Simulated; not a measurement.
## Ga2O3 (R-3c): O_i (4-fold void), q = −2

One charge state (−2) of a self-interstitial in Ga2O3 (R-3c), run in a cell of 80 host atoms with 1 O put in.

Program: an electronic-structure code. Level of theory: plane-wave PAW DFT, PBEsol; relaxation and single points of a defect supercell at fixed charge in a uniform background. Results are calculated unless marked as measured.

## 1. The structure

The cell holds 81 atoms: 32 Ga and 49 O. Its edges and angles: a = 10.665 Å, b = 10.665 Å, c = 10.665 Å, α = 55.9°, β = 55.9°, γ = 55.9°. It derives from Ga2O3 (space group R-3c). Nearest the centre at fractional (0.043, 0.489, 0.447): O81 at 0.00 Å, Ga41 at 1.82 Å, O26 at 1.82 Å, O69 at 1.82 Å, O8 at 1.82 Å, Ga33 at 2.18 Å, O75 at 2.42 Å, O17 at 2.42 Å. The cell carries charge −2.

Screening for the image-charge correction: ε∞ = (4.48, 4.48, 4.34), ε0 = (13.08, 13.08, 18.82), from a response run on this crystal (DFPT, PBEsol) at that run's own cell.

The cell's shortest repeat is 10.0 Å.

The total moment is held at 2 μB.

## 2. Relaxing the atoms, PBEsol

Each atom starts 0.05 Å or so off its site in a random direction. Forces are taken at one point at (¼, ¼, ¼). The cell holds 2 electrons more than the neutral one, with a uniform background that keeps it neutral on the whole. The moment is locked at 2 μB to get this spin state; other moments, where tried, are runs of their own.

Contents of qm2_M2.relax/input.yaml:

```yaml
crystal:
  lattice:
    - [5.00103267, 2.88734759, 8.96582704]
    - [-5.00103267, 2.88734759, 8.96582704]
    - [0.0, -5.77469509, 8.96582708]
  atoms:
    - { symbol: Ga, position: [0.42786234, 0.42786234, 0.42786234] }
    - { symbol: Ga, position: [0.32213766, 0.32213766, 0.32213766] }
    - { symbol: Ga, position: [0.07213766, 0.07213766, 0.07213766] }
    - { symbol: Ga, position: [0.17786234, 0.17786234, 0.17786234] }
    - { symbol: O, position: [0.375, 0.2236078, 0.0263922] }
    - { symbol: O, position: [0.2236078, 0.0263922, 0.375] }
    - { symbol: O, position: [0.0263922, 0.375, 0.2236078] }
    - { symbol: O, position: [0.125, 0.2763922, 0.4736078] }
    - { symbol: O, position: [0.4736078, 0.125, 0.2763922] }
    - { symbol: O, position: [0.2763922, 0.4736078, 0.125] }
    - { symbol: Ga, position: [0.42786234, 0.42786234, 0.92786234] }
    - { symbol: Ga, position: [0.32213766, 0.32213766, 0.82213766] }
    - { symbol: Ga, position: [0.07213766, 0.07213766, 0.57213766] }
    - { symbol: Ga, position: [0.17786234, 0.17786234, 0.67786234] }
    - { symbol: O, position: [0.375, 0.2236078, 0.5263922] }
    - { symbol: O, position: [0.2236078, 0.0263922, 0.875] }
    - { symbol: O, position: [0.0263922, 0.375, 0.7236078] }
    - { symbol: O, position: [0.125, 0.2763922, 0.9736078] }
    - { symbol: O, position: [0.4736078, 0.125, 0.7763922] }
    - { symbol: O, position: [0.2763922, 0.4736078, 0.625] }
    - { symbol: Ga, position: [0.42786234, 0.92786234, 0.42786234] }
    - { symbol: Ga, position: [0.32213766, 0.82213766, 0.32213766] }
    - { symbol: Ga, position: [0.07213766, 0.57213766, 0.07213766] }
    - { symbol: Ga, position: [0.17786234, 0.67786234, 0.17786234] }
    - { symbol: O, position: [0.375, 0.7236078, 0.0263922] }
    - { symbol: O, position: [0.2236078, 0.5263922, 0.375] }
    - { symbol: O, position: [0.0263922, 0.875, 0.2236078] }
    - { symbol: O, position: [0.125, 0.7763922, 0.4736078] }
    - { symbol: O, position: [0.4736078, 0.625, 0.2763922] }
    - { symbol: O, position: [0.2763922, 0.9736078, 0.125] }
    - { symbol: Ga, position: [0.42786234, 0.92786234, 0.92786234] }
    - { symbol: Ga, position: [0.32213766, 0.82213766, 0.82213766] }
    - { symbol: Ga, position: [0.07213766, 0.57213766, 0.57213766] }
    - { symbol: Ga, position: [0.17786234, 0.67786234, 0.67786234] }
    - { symbol: O, position: [0.375, 0.7236078, 0.5263922] }
    - { symbol: O, position: [0.2236078, 0.5263922, 0.875] }
    - { symbol: O, position: [0.0263922, 0.875, 0.7236078] }
    - { symbol: O, position: [0.125, 0.7763922, 0.9736078] }
    - { symbol: O, position: [0.4736078, 0.625, 0.7763922] }
    - { symbol: O, position: [0.2763922, 0.9736078, 0.625] }
    - { symbol: Ga, position: [0.92786234, 0.42786234, 0.42786234] }
    - { symbol: Ga, position: [0.82213766, 0.32213766, 0.32213766] }
    - { symbol: Ga, position: [0.57213766, 0.07213766, 0.07213766] }
    - { symbol: Ga, position: [0.67786234, 0.17786234, 0.17786234] }
    - { symbol: O, position: [0.875, 0.2236078, 0.0263922] }
    - { symbol: O, position: [0.7236078, 0.0263922, 0.375] }
    - { symbol: O, position: [0.5263922, 0.375, 0.2236078] }
    - { symbol: O, position: [0.625, 0.2763922, 0.4736078] }
    - { symbol: O, position: [0.9736078, 0.125, 0.2763922] }
    - { symbol: O, position: [0.7763922, 0.4736078, 0.125] }
    - { symbol: Ga, position: [0.92786234, 0.42786234, 0.92786234] }
    - { symbol: Ga, position: [0.82213766, 0.32213766, 0.82213766] }
    - { symbol: Ga, position: [0.57213766, 0.07213766, 0.57213766] }
    - { symbol: Ga, position: [0.67786234, 0.17786234, 0.67786234] }
    - { symbol: O, position: [0.875, 0.2236078, 0.5263922] }
    - { symbol: O, position: [0.7236078, 0.0263922, 0.875] }
    - { symbol: O, position: [0.5263922, 0.375, 0.7236078] }
    - { symbol: O, position: [0.625, 0.2763922, 0.9736078] }
    - { symbol: O, position: [0.9736078, 0.125, 0.7763922] }
    - { symbol: O, position: [0.7763922, 0.4736078, 0.625] }
    - { symbol: Ga, position: [0.92786234, 0.92786234, 0.42786234] }
    - { symbol: Ga, position: [0.82213766, 0.82213766, 0.32213766] }
    - { symbol: Ga, position: [0.57213766, 0.57213766, 0.07213766] }
    - { symbol: Ga, position: [0.67786234, 0.67786234, 0.17786234] }
    - { symbol: O, position: [0.875, 0.7236078, 0.0263922] }
    - { symbol: O, position: [0.7236078, 0.5263922, 0.375] }
    - { symbol: O, position: [0.5263922, 0.875, 0.2236078] }
    - { symbol: O, position: [0.625, 0.7763922, 0.4736078] }
    - { symbol: O, position: [0.9736078, 0.625, 0.2763922] }
    - { symbol: O, position: [0.7763922, 0.9736078, 0.125] }
    - { symbol: Ga, position: [0.92786234, 0.92786234, 0.92786234] }
    - { symbol: Ga, position: [0.82213766, 0.82213766, 0.82213766] }
    - { symbol: Ga, position: [0.57213766, 0.57213766, 0.57213766] }
    - { symbol: Ga, position: [0.67786234, 0.67786234, 0.67786234] }
    - { symbol: O, position: [0.875, 0.7236078, 0.5263922] }
    - { symbol: O, position: [0.7236078, 0.5263922, 0.875] }
    - { symbol: O, position: [0.5263922, 0.875, 0.7236078] }
    - { symbol: O, position: [0.625, 0.7763922, 0.9736078] }
    - { symbol: O, position: [0.9736078, 0.625, 0.7763922] }
    - { symbol: O, position: [0.7763922, 0.9736078, 0.625] }
    - { symbol: O, position: [0.043095, 0.488884, 0.447135] }
  host:
    repeats: [2, 2, 2]
    atoms:
      - { symbol: Ga, position: [0.85572467, 0.85572467, 0.85572467] }
      - { symbol: Ga, position: [0.64427533, 0.64427533, 0.64427533] }
      # ... 8 more atoms of the perfect host
total_charge: -2
basis:
  ecutwfc: 420
  xc_grid: 2
hamiltonian:
  xc: pbesol
  pseudopotentials: { kind: paw, paw: { folder: soft_1 }, xc_functional: pbe }
kpoints:
  mp_grid: { grid: [1, 1, 1], shift: [0.25, 0.25, 0.25] }
magnetization:
  spin_polarized: true
  initial_magnetization: 2
  spin_locking: { lock_magnetization: hard }
scf:
  occupations: { method: fixed }
  max_iter: 60
output:
  forces: true
  charged_corrections:
    epsilon: [4.48, 4.48, 4.34]
    static_epsilon: [13.08, 13.08, 18.82]
    defect_position: [0.043095, 0.488884, 0.447135]
relax:
  f_tol: 0.02
  max_steps: 80
  random_displacement: { amplitude: 0.05, seed: 3181 }
checkpoint:
  write: "../qm2_M2.relax.run"
  compress: false
  write_wavefunctions: true
  write_every: 100000
```

The run is started by

```bash
$ dft run input.yaml --threads 4 --pin off --max-ram 15073MiB --backend cpu --events-out ev --progress --plain --runs-dir out
```

Numbers of over 12 decimals in the logs are rounded to 6 here.

Output:

```text
[... repeated set-up lines and file paths are left out, and long positions are rounded to six places ...]
Engine: dft, aarch64-unknown-linux-gnu
Pseudopotentials: kind: paw
Pseudopotential: Ga, paw, valence charge 13, recommended cutoff 420 eV (normal), soft_1/Ga.paw
Pseudopotential: O, paw, valence charge 6, recommended cutoff 420 eV (normal), soft_1/O.paw
Functional definition: PBEsol
  exchange = pbesol_x
  correlation = pbesol_c
Crystal: 81 atoms, lattice volume = 776.784 Å³
Basis set: ecut = 420 eV, 15215 PW (Γ), exchange–correlation on 144×144×144 points (8 copies of the dense FFT grid, shifted against one another)
Bands: 438, of which v1, the nominal top of the filled ones, is band 356 counted from 1 (355 counted from 0)
Symmetry: 1 space group operations
k-points: 1
Non-local potential: Ga, projectors of the file, l = 0: 2, l = 1: 2, l = 2: 3, l = 3: 1
Non-local potential: O, projectors of the file, l = 0: 2, l = 1: 2, l = 2: 1
PAW form: soft (Blöchl's): semilocal exchange-correlation on the pseudo side does not see the compensation charge
PAW frozen core: Ga, regenerated for the run's functional, and the local potential with it (the file was generated under x = pbe(κ = 0.804, μ = 0.219515), c = pbe(β = 0.066725))
PAW frozen core: O, regenerated for the run's functional, and the local potential with it (the file was generated under x = pbe(κ = 0.804, μ = 0.219515), c = pbe(β = 0.066725))
PAW one-centre angular grid: Ga, 590 points (default); XC on 64 Gauss nodes
PAW one-centre angular grid: O, 110 points (default); XC on 64 Gauss nodes
Initial density: superposition of atomic densities (chi_scale 0.1, normalization cell, long waves kept (reshape's long-wave potential 0.30 eV rms))
Starting moments: Σ|m| = 2 μB on 81 of 81 sites
Initial wavefunctions: pseudopotential atomic-orbital guess
Functional: x = pbesol(κ = 0.804, μ = 0.123457), c = pbesol(β = 0.046)
SCF iter   1: F=—  HF=-147272.053404 eV  |F-HF|=—  |Δ(HF+E_count)|=         —  Δρ=6.16e-2 (↑5.25e-2 ↓6.16e-2)  dr2=4.50e1  dr2_m=1.70e0  M=2.000 μB ∫|m|=2.072 μB  β_m=0.30  ethr=3.10e-3  ⟨swp⟩=4.0  Hψ=2368  notcnv=0  defer=150
preconditioner: auto → Resta (q_TF=auto, 2.689 Å⁻¹)  ε∞=4.6  [insulator: Δε(μ)=0.257 eV  Ē_g=18.857 eV  n_scr=276 (ndim 8)  ℏωp=35.6 eV  f_vac=0.000  ε∞_Penn≈4.6]
spin=Collinear: Resta preconditioning applied to the charge; magnetization (m = ρ↑ − ρ↓) channel mixes plain (no charge-response kernel on spin).
SCF iter   2: F=—  HF=-147265.857575 eV  |F-HF|=—  |Δ(HF+E_count)|=    6.20e0  Δρ=4.05e-2 (↑3.72e-2 ↓4.05e-2)  dr2=1.93e1  dr2_m=3.78e-1  M=2.000 μB ∫|m|=2.095 μB  β_m=0.52  ethr=3.10e-3  ⟨swp⟩=3.0  Hψ=1376  notcnv=0  defer=154
SCF iter   3: F=—  HF=-147262.864345 eV  |F-HF|=—  |Δ(HF+E_count)|=    2.99e0  Δρ=3.04e-2 (↑1.63e-2 ↓3.04e-2)  dr2=1.69e1  dr2_m=6.72e-1  M=2.000 μB ∫|m|=2.069 μB  β_m=0.51  ethr=2.71e-3  ⟨swp⟩=2.5  Hψ=1422  notcnv=0  defer=154
SCF iter   4: F=—  HF=-147259.940969 eV  |F-HF|=—  |Δ(HF+E_count)|=    2.92e0  Δρ=1.32e-2 (↑3.94e-3 ↓1.32e-2)  dr2=1.83e0  dr2_m=3.64e-1  M=2.000 μB ∫|m|=2.074 μB  β_m=0.54  ethr=2.38e-3  ⟨swp⟩=2.5  Hψ=1576  notcnv=0  defer=157
SCF iter   5: F=—  HF=-147259.914831 eV  |F-HF|=—  |Δ(HF+E_count)|=   2.61e-2  Δρ=2.79e-3 (↑2.24e-3 ↓2.79e-3)  dr2=1.84e-1  dr2_m=4.92e-3  M=2.000 μB ∫|m|=2.129 μB  β_m=0.62  ethr=2.57e-4  ⟨swp⟩=2.0  Hψ=1271  notcnv=0  defer=157
SCF iter   6: F=—  HF=-147259.972269 eV  |F-HF|=—  |Δ(HF+E_count)|=   5.74e-2  Δρ=5.12e-3 (↑1.34e-3 ↓5.12e-3)  dr2=2.87e-1  dr2_m=4.96e-2  M=2.000 μB ∫|m|=2.094 μB  β_m=0.67  ethr=2.59e-5  ⟨swp⟩=2.5  Hψ=1505  notcnv=0  defer=160
SCF iter   7: F=—  HF=-147259.979021 eV  |F-HF|=—  |Δ(HF+E_count)|=   6.75e-3  Δρ=1.22e-3 (↑7.37e-4 ↓1.22e-3)  dr2=1.84e-2  dr2_m=2.61e-3  M=2.000 μB ∫|m|=2.113 μB  β_m=0.59  ethr=2.59e-5  ⟨swp⟩=2.0  Hψ=1174  notcnv=0  defer=160
SCF iter   8: F=—  HF=-147259.979315 eV  |F-HF|=—  |Δ(HF+E_count)|=   2.94e-4  Δρ=1.83e-4 (↑1.77e-4 ↓1.83e-4)  dr2=8.92e-4  dr2_m=2.61e-5  M=2.000 μB ∫|m|=2.119 μB  β_m=0.77  ethr=2.58e-6  ⟨swp⟩=2.5  Hψ=1551  notcnv=0  defer=160
SCF iter   9: F=—  HF=-147259.978870 eV  |F-HF|=—  |Δ(HF+E_count)|=   4.45e-4  Δρ=8.39e-5 (↑6.82e-5 ↓8.39e-5)  dr2=1.45e-4  dr2_m=5.67e-6  M=2.000 μB ∫|m|=2.119 μB  β_m=0.75  ethr=1.25e-7  ⟨swp⟩=2.0  Hψ=1514  notcnv=0  defer=153
SCF iter  10: F=—  HF=-147259.978915 eV  |F-HF|=—  |Δ(HF+E_count)|=   4.56e-5  Δρ=1.10e-4 (↑3.27e-5 ↓1.10e-4)  dr2=1.48e-4  dr2_m=2.30e-5  M=2.000 μB ∫|m|=2.120 μB  β_m=0.68  ethr=2.03e-8  ⟨swp⟩=2.0  Hψ=1437  notcnv=0  defer=153
SCF iter  11: F=—  HF=-147259.978914 eV  |F-HF|=—  |Δ(HF+E_count)|=   1.88e-6  Δρ=3.46e-5 (↑1.85e-5 ↓3.46e-5)  dr2=1.54e-5  dr2_m=2.10e-6  M=2.000 μB ∫|m|=2.119 μB  β_m=0.66  ethr=2.03e-8  ⟨swp⟩=2.0  Hψ=1122  notcnv=0  defer=153
SCF iter  12: F=—  HF=-147259.978914 eV  |F-HF|=—  |Δ(HF+E_count)|=   8.45e-8  Δρ=3.33e-5 (↑4.77e-6 ↓3.33e-5)  dr2=1.28e-5  dr2_m=1.96e-6  M=2.000 μB ∫|m|=2.119 μB  β_m=0.62  ethr=1.40e-9  ⟨swp⟩=3.0  Hψ=2212  notcnv=0
SCF iter  13: F=-147259.978912 eV  HF=-147259.978914 eV  |F-HF|=1.61e-6  |Δ(HF+E_count)|=   1.50e-7  Δρ=1.38e-5 (↑2.54e-6 ↓1.38e-5)  dr2=2.15e-6  dr2_m=3.02e-7  M=2.000 μB ∫|m|=2.119 μB  ethr=1.40e-9  ⟨swp⟩=2.0  Hψ=2161  notcnv=0
SCF 1 converged in 13 iterations: F = -147259.978912 eV  dr2 = 2.15e-6
  greatest PAW one-centre occupation: 0.998 electrons in one spin orbital (limit 2), on the Ga atom at site 11 (counted from 0), in its partial waves of l = 2
relax step   1: F+E_penalty+E_count = -147259.97891192 eV  Δ(F+E_penalty+E_count) = +0.000e0 eV  max|allowed force component| = 4.363e0 eV/Å  Δτ_max = 0.0000 Å  (13 SCF iters, dr2 threshold 1.00e-5 eV, accepted)
[... the SCF cycles and remarks between the steps are left out from here to the last step ...]
relax step   2: F+E_penalty+E_count = -147263.22549208 eV  Δ(F+E_penalty+E_count) = -3.247e0 eV  max|allowed force component| = 2.499e0 eV/Å  Δτ_max = 0.1738 Å  (7 SCF iters, dr2 threshold 1.00e-4 eV, accepted)
relax step   3: F+E_penalty+E_count = -147263.95882017 eV  Δ(F+E_penalty+E_count) = -7.333e-1 eV  max|allowed force component| = 4.172e0 eV/Å  Δτ_max = 0.2000 Å  (7 SCF iters, dr2 threshold 1.00e-4 eV, accepted)
relax step   4: F+E_penalty+E_count = -147264.55198572 eV  Δ(F+E_penalty+E_count) = -5.932e-1 eV  max|allowed force component| = 3.140e-1 eV/Å  Δτ_max = 0.2000 Å  (7 SCF iters, dr2 threshold 1.00e-4 eV, accepted)
relax step   5: F+E_penalty+E_count = -147264.49449967 eV  Δ(F+E_penalty+E_count) = +5.749e-2 eV  max|allowed force component| = 7.523e-1 eV/Å  Δτ_max = 0.2000 Å  (8 SCF iters, dr2 threshold 6.16e-6 eV, rejected (line search))
[...]
relax step  11: F+E_penalty+E_count = -147264.74712943 eV  Δ(F+E_penalty+E_count) = -5.717e-2 eV  max|allowed force component| = 6.345e-1 eV/Å  Δτ_max = 0.1947 Å  (7 SCF iters, dr2 threshold 1.00e-4 eV, accepted)
relax step  12: F+E_penalty+E_count = -147265.04857183 eV  Δ(F+E_penalty+E_count) = -3.014e-1 eV  max|allowed force component| = 2.863e-1 eV/Å  Δτ_max = 0.2000 Å  (6 SCF iters, dr2 threshold 1.00e-4 eV, accepted)
relax step  13: F+E_penalty+E_count = -147265.11491245 eV  Δ(F+E_penalty+E_count) = -6.634e-2 eV  max|allowed force component| = 4.914e-1 eV/Å  Δτ_max = 0.2000 Å  (7 SCF iters, dr2 threshold 1.67e-5 eV, accepted)
relax step  14: F+E_penalty+E_count = -147265.13193447 eV  Δ(F+E_penalty+E_count) = -1.702e-2 eV  max|allowed force component| = 2.480e-1 eV/Å  Δτ_max = 0.0944 Å  (6 SCF iters, dr2 threshold 4.92e-5 eV, accepted)
relax step  15: F+E_penalty+E_count = -147265.15368702 eV  Δ(F+E_penalty+E_count) = -2.175e-2 eV  max|allowed force component| = 3.900e-2 eV/Å  Δτ_max = 0.0681 Å  (6 SCF iters, dr2 threshold 1.57e-5 eV, accepted)
SCF iter   1: F=—  HF=-147265.155814 eV  |F-HF|=—  |Δ(HF+E_count)|=         —  Δρ=8.36e-4 (↑6.17e-4 ↓8.36e-4)  dr2=3.78e-3  dr2_m=1.11e-3  M=2.000 μB ∫|m|=2.173 μB  β_m=0.30  ethr=7.07e-6  ⟨swp⟩=5.0  Hψ=1966  notcnv=0  defer=160
SCF iter   2: F=—  HF=-147265.155613 eV  |F-HF|=—  |Δ(HF+E_count)|=   2.02e-4  Δρ=5.89e-4 (↑4.33e-4 ↓5.89e-4)  dr2=1.80e-3  dr2_m=5.78e-4  M=2.000 μB ∫|m|=2.173 μB  β_m=0.64  ethr=5.30e-7  ⟨swp⟩=2.0  Hψ=954  notcnv=0  defer=159
SCF iter   3: F=—  HF=-147265.155703 eV  |F-HF|=—  |Δ(HF+E_count)|=   9.05e-5  Δρ=7.18e-5 (↑6.04e-5 ↓7.18e-5)  dr2=9.18e-5  dr2_m=5.45e-6  M=2.000 μB ∫|m|=2.173 μB  β_m=0.61  ethr=2.53e-7  ⟨swp⟩=2.0  Hψ=1438  notcnv=0  defer=159
SCF iter   4: F=—  HF=-147265.154850 eV  |F-HF|=—  |Δ(HF+E_count)|=   8.53e-4  Δρ=3.25e-5 (↑2.37e-5 ↓3.25e-5)  dr2=1.60e-5  dr2_m=1.18e-6  M=2.000 μB ∫|m|=2.173 μB  β_m=0.76  ethr=1.29e-8  ⟨swp⟩=2.0  Hψ=1432  notcnv=0  defer=154
SCF iter   5: F=—  HF=-147265.154854 eV  |F-HF|=—  |Δ(HF+E_count)|=   4.33e-6  Δρ=2.19e-5 (↑1.79e-5 ↓2.19e-5)  dr2=9.41e-6  dr2_m=1.97e-7  M=2.000 μB ∫|m|=2.173 μB  β_m=0.62  ethr=2.24e-9  ⟨swp⟩=2.0  Hψ=1433  notcnv=0  defer=154
SCF iter   6: F=—  HF=-147265.154853 eV  |F-HF|=—  |Δ(HF+E_count)|=   1.73e-6  Δρ=2.98e-6 (↑2.49e-6 ↓2.98e-6)  dr2=1.97e-7  dr2_m=6.60e-9  M=2.000 μB ∫|m|=2.173 μB  β_m=0.77  ethr=1.32e-9  ⟨swp⟩=2.0  Hψ=1432  notcnv=0  defer=154
SCF iter   7: F=-147265.154853 eV  HF=-147265.154853 eV  |F-HF|=5.91e-9  |Δ(HF+E_count)|=   3.24e-8  Δρ=1.14e-6 (↑1.13e-6 ↓1.14e-6)  dr2=3.50e-8  dr2_m=3.77e-10  M=2.000 μB ∫|m|=2.173 μB  ethr=1.40e-11  ⟨swp⟩=3.0  Hψ=2308  notcnv=0
SCF 16 converged in 7 iterations: F = -147265.154853 eV  dr2 = 3.50e-8
relax step  16: F+E_penalty+E_count = -147265.15485255 eV  Δ(F+E_penalty+E_count) = -1.166e-3 eV  max|allowed force component| = 1.765e-2 eV/Å  Δτ_max = 0.0136 Å  (7 SCF iters, accepted)
NSCF: frozen V_eff on 1 k-points
the band table was solved once a step of the walk had ended and its energy, with any forces and stress, was formed, with the checks that follow a solve (3305 applications of the Hamiltonian). They found nothing against the state; [...]
SCF converged after 7 iterations
Stability checked in part: among states of this total moment the steps that led to this state did not find it unstable. No probe was made; neither looks for a lower state of another moment (fixed_total_moment; see scf.lower_state_search)
Magnetization: 2.0000 μB (357.0000 up, 355.0000 down)
Absolute magnetization: 2.0646 μB (∫|ρ↑−ρ↓|, with the PAW one-centre terms)
Spin contamination: 0.0040 ħ² per cell (⟨S²⟩ above its minimum at these occupations)
Per-site moments (μB) at R_I (Å): [(0.00651659, 0.781553), (0.00586058, 0.798088), (0.0054294, 0.793139), [... 78 left out ...]
Free energy (F): -147265.154853 eV
Harris-Foulkes:  -147265.154853 eV  (|F-HF|=5.91e-9)
Internal energy: -147265.154853 eV  (E = F + TS)
E sigma→0 (E₀):  -147265.154853 eV
Fermi energy:    11.935957 (↑ 12.240509, ↓ 9.662455) eV
--- Per-component energies (eV) ---
  E_band       = 49.495504
  E_kinetic    = 11921.565597
  E_local      = -51100.681106  (includes V_loc(G=0)·N_el)
  E_nonlocal   = -161.207661
  E_hartree    = 30666.160639
  E_xc         = -5468.127453
  E_vxc        = -6243.771976  (∫ρ·V_xc dr)
  E_paw        = -70478.284284  (= ΣΔE_a)
  E_vpaw       = -15698.761714  (= ΣTr[D̂ρ^β])
  E_aug_tail   = 0.032209  (compensation charges beyond the density's cutoff)
  E_ewald      = -62673.957232
  E_core_change = 29.344439  (= ΣΔE_core)
  E_smearing   = -0.000000  (= −TS)
  E_closure    = -0.000000  (closes the sum)
  E_deformation_potential = -37.328055  (in the stress; not in F)
  Σ components = -147265.154853   (vs F -147265.154853, Δ=0.00e0)
--- Forces (eV/Å), atoms counted from 1 ---
  atom   1  Ga     0.00392241    -0.00269743     0.00300698
  atom   2  Ga     0.00470835     0.00008129    -0.00325430
  [... 5 atoms left out ...]
  atom   8  O     -0.00261789     0.00104052    -0.00106982
  [... 8 atoms left out ...]
  atom  17  O      0.00085509     0.00170396    -0.00082343
  [... 8 atoms left out ...]
  atom  26  O     -0.01337531     0.00137197    -0.00902548
  [... 6 atoms left out ...]
  atom  33  Ga     0.00458184    -0.00651942     0.01207024
  [... 7 atoms left out ...]
  atom  41  Ga     0.00370472    -0.00859483    -0.00754287
  [... 18 atoms left out ...]
  atom  60  O      0.00173034     0.00116080     0.00214151
  [... 8 atoms left out ...]
  atom  69  O      0.00210838     0.00892599    -0.00919983
  [... 5 atoms left out ...]
  atom  75  O      0.00251211     0.00193436     0.00108149
  [... 5 atoms left out ...]
  atom  81  O      0.00321885    -0.00610705     0.00834117
  max |Σ_I F_I| component: 4.70e-5 eV/Å
--- Charged-cell corrections in eV (Makov–Payne, q = -2.000 e, ε = [13.080, 13.080, 18.820]) ---
  F (periodic)     = -147265.154853  (uncorrected; the corrections below are reported, never added to it)
  E_corr1          = +0.612198  (monopole, q²α_M/2ε̄L, of the cell on which ε is isotropic)
  F Makov-Payne    = -147264.542655  (F + E_corr1; no measured alignment; for a localised charge, not one spread in a band: unchecked)
  no potential alignment in this run, which stands beside a crystal: run the host's input off dft write-host-input, and read the two finished runs by dft place-levels (neither reads a slab, a wire or a sheet, whose cell leaves a vacuum)
--- Band table (eV) ---
  k-point 0 ↑: bands = ["-9.9291", "-9.4780", "-9.2353", "-9.0245", [... 430 left out ...] "20.8525", "20.8991", "21.0182", "21.0507"]
  k-point 0 ↓: bands = ["-9.8398", "-9.3624", "-9.0622", "-8.9981", [... 430 left out ...] "20.8929", "20.9370", "21.0548", "21.0855"]
--- Relaxed structure (16 steps of the walk, 15 accepted, 0 SCFs on fresh bases) ---
  F+E_penalty+E_count = -147265.15485255 eV   max|allowed force component| = 1.765e-2 eV/Å
  atoms:
    - { symbol: Ga, position: [0.435402, 0.427398, 0.431534] }
    - { symbol: Ga, position: [0.326743, 0.318990, 0.326691] }
    [... 5 atoms left out ...]
    - { symbol: O, position: [0.130830, 0.267638, 0.474878] }
    [... 8 atoms left out ...]
    - { symbol: O, position: [0.028997, 0.373279, 0.721232] }
    [... 8 atoms left out ...]
    - { symbol: O, position: [0.248836, 0.519610, 0.377901] }
    [... 6 atoms left out ...]
    - { symbol: Ga, position: [0.071583, 0.571541, 0.567785] }
    [... 7 atoms left out ...]
    - { symbol: Ga, position: [0.932121, 0.431243, 0.424917] }
    [... 18 atoms left out ...]
    - { symbol: O, position: [0.774598, 0.471599, 0.626483] }
    [... 8 atoms left out ...]
    - { symbol: O, position: [0.889012, 0.654979, 0.240060] }
    [... 5 atoms left out ...]
    - { symbol: O, position: [0.865656, 0.733212, 0.547147] }
    [... 5 atoms left out ...]
    - { symbol: O, position: [0.014010, 0.589860, 0.363928] }
```

It took 9.7 min on 4 threads of Arm Neoverse V2, shared host; peak memory 4 GiB.

(Part 1 of 2 ends here.)

[Logs are printed without paths, hosts, clocks, repeated set-up lines and the standing remarks that a program may print on its own settings, such as how far it seeks lower states.]

[Hosts, paths, dates, database ids (printed as entryN), source tags and the programs' standing remarks are cut or masked in the printed files.]

[A defect's name tells the site on which it was built; relaxed atoms can leave that site.]

[For some hosts the program warned that the k-mesh of the response run may be too coarse for force constants and the static dielectric constant; such warnings are not shown here.]
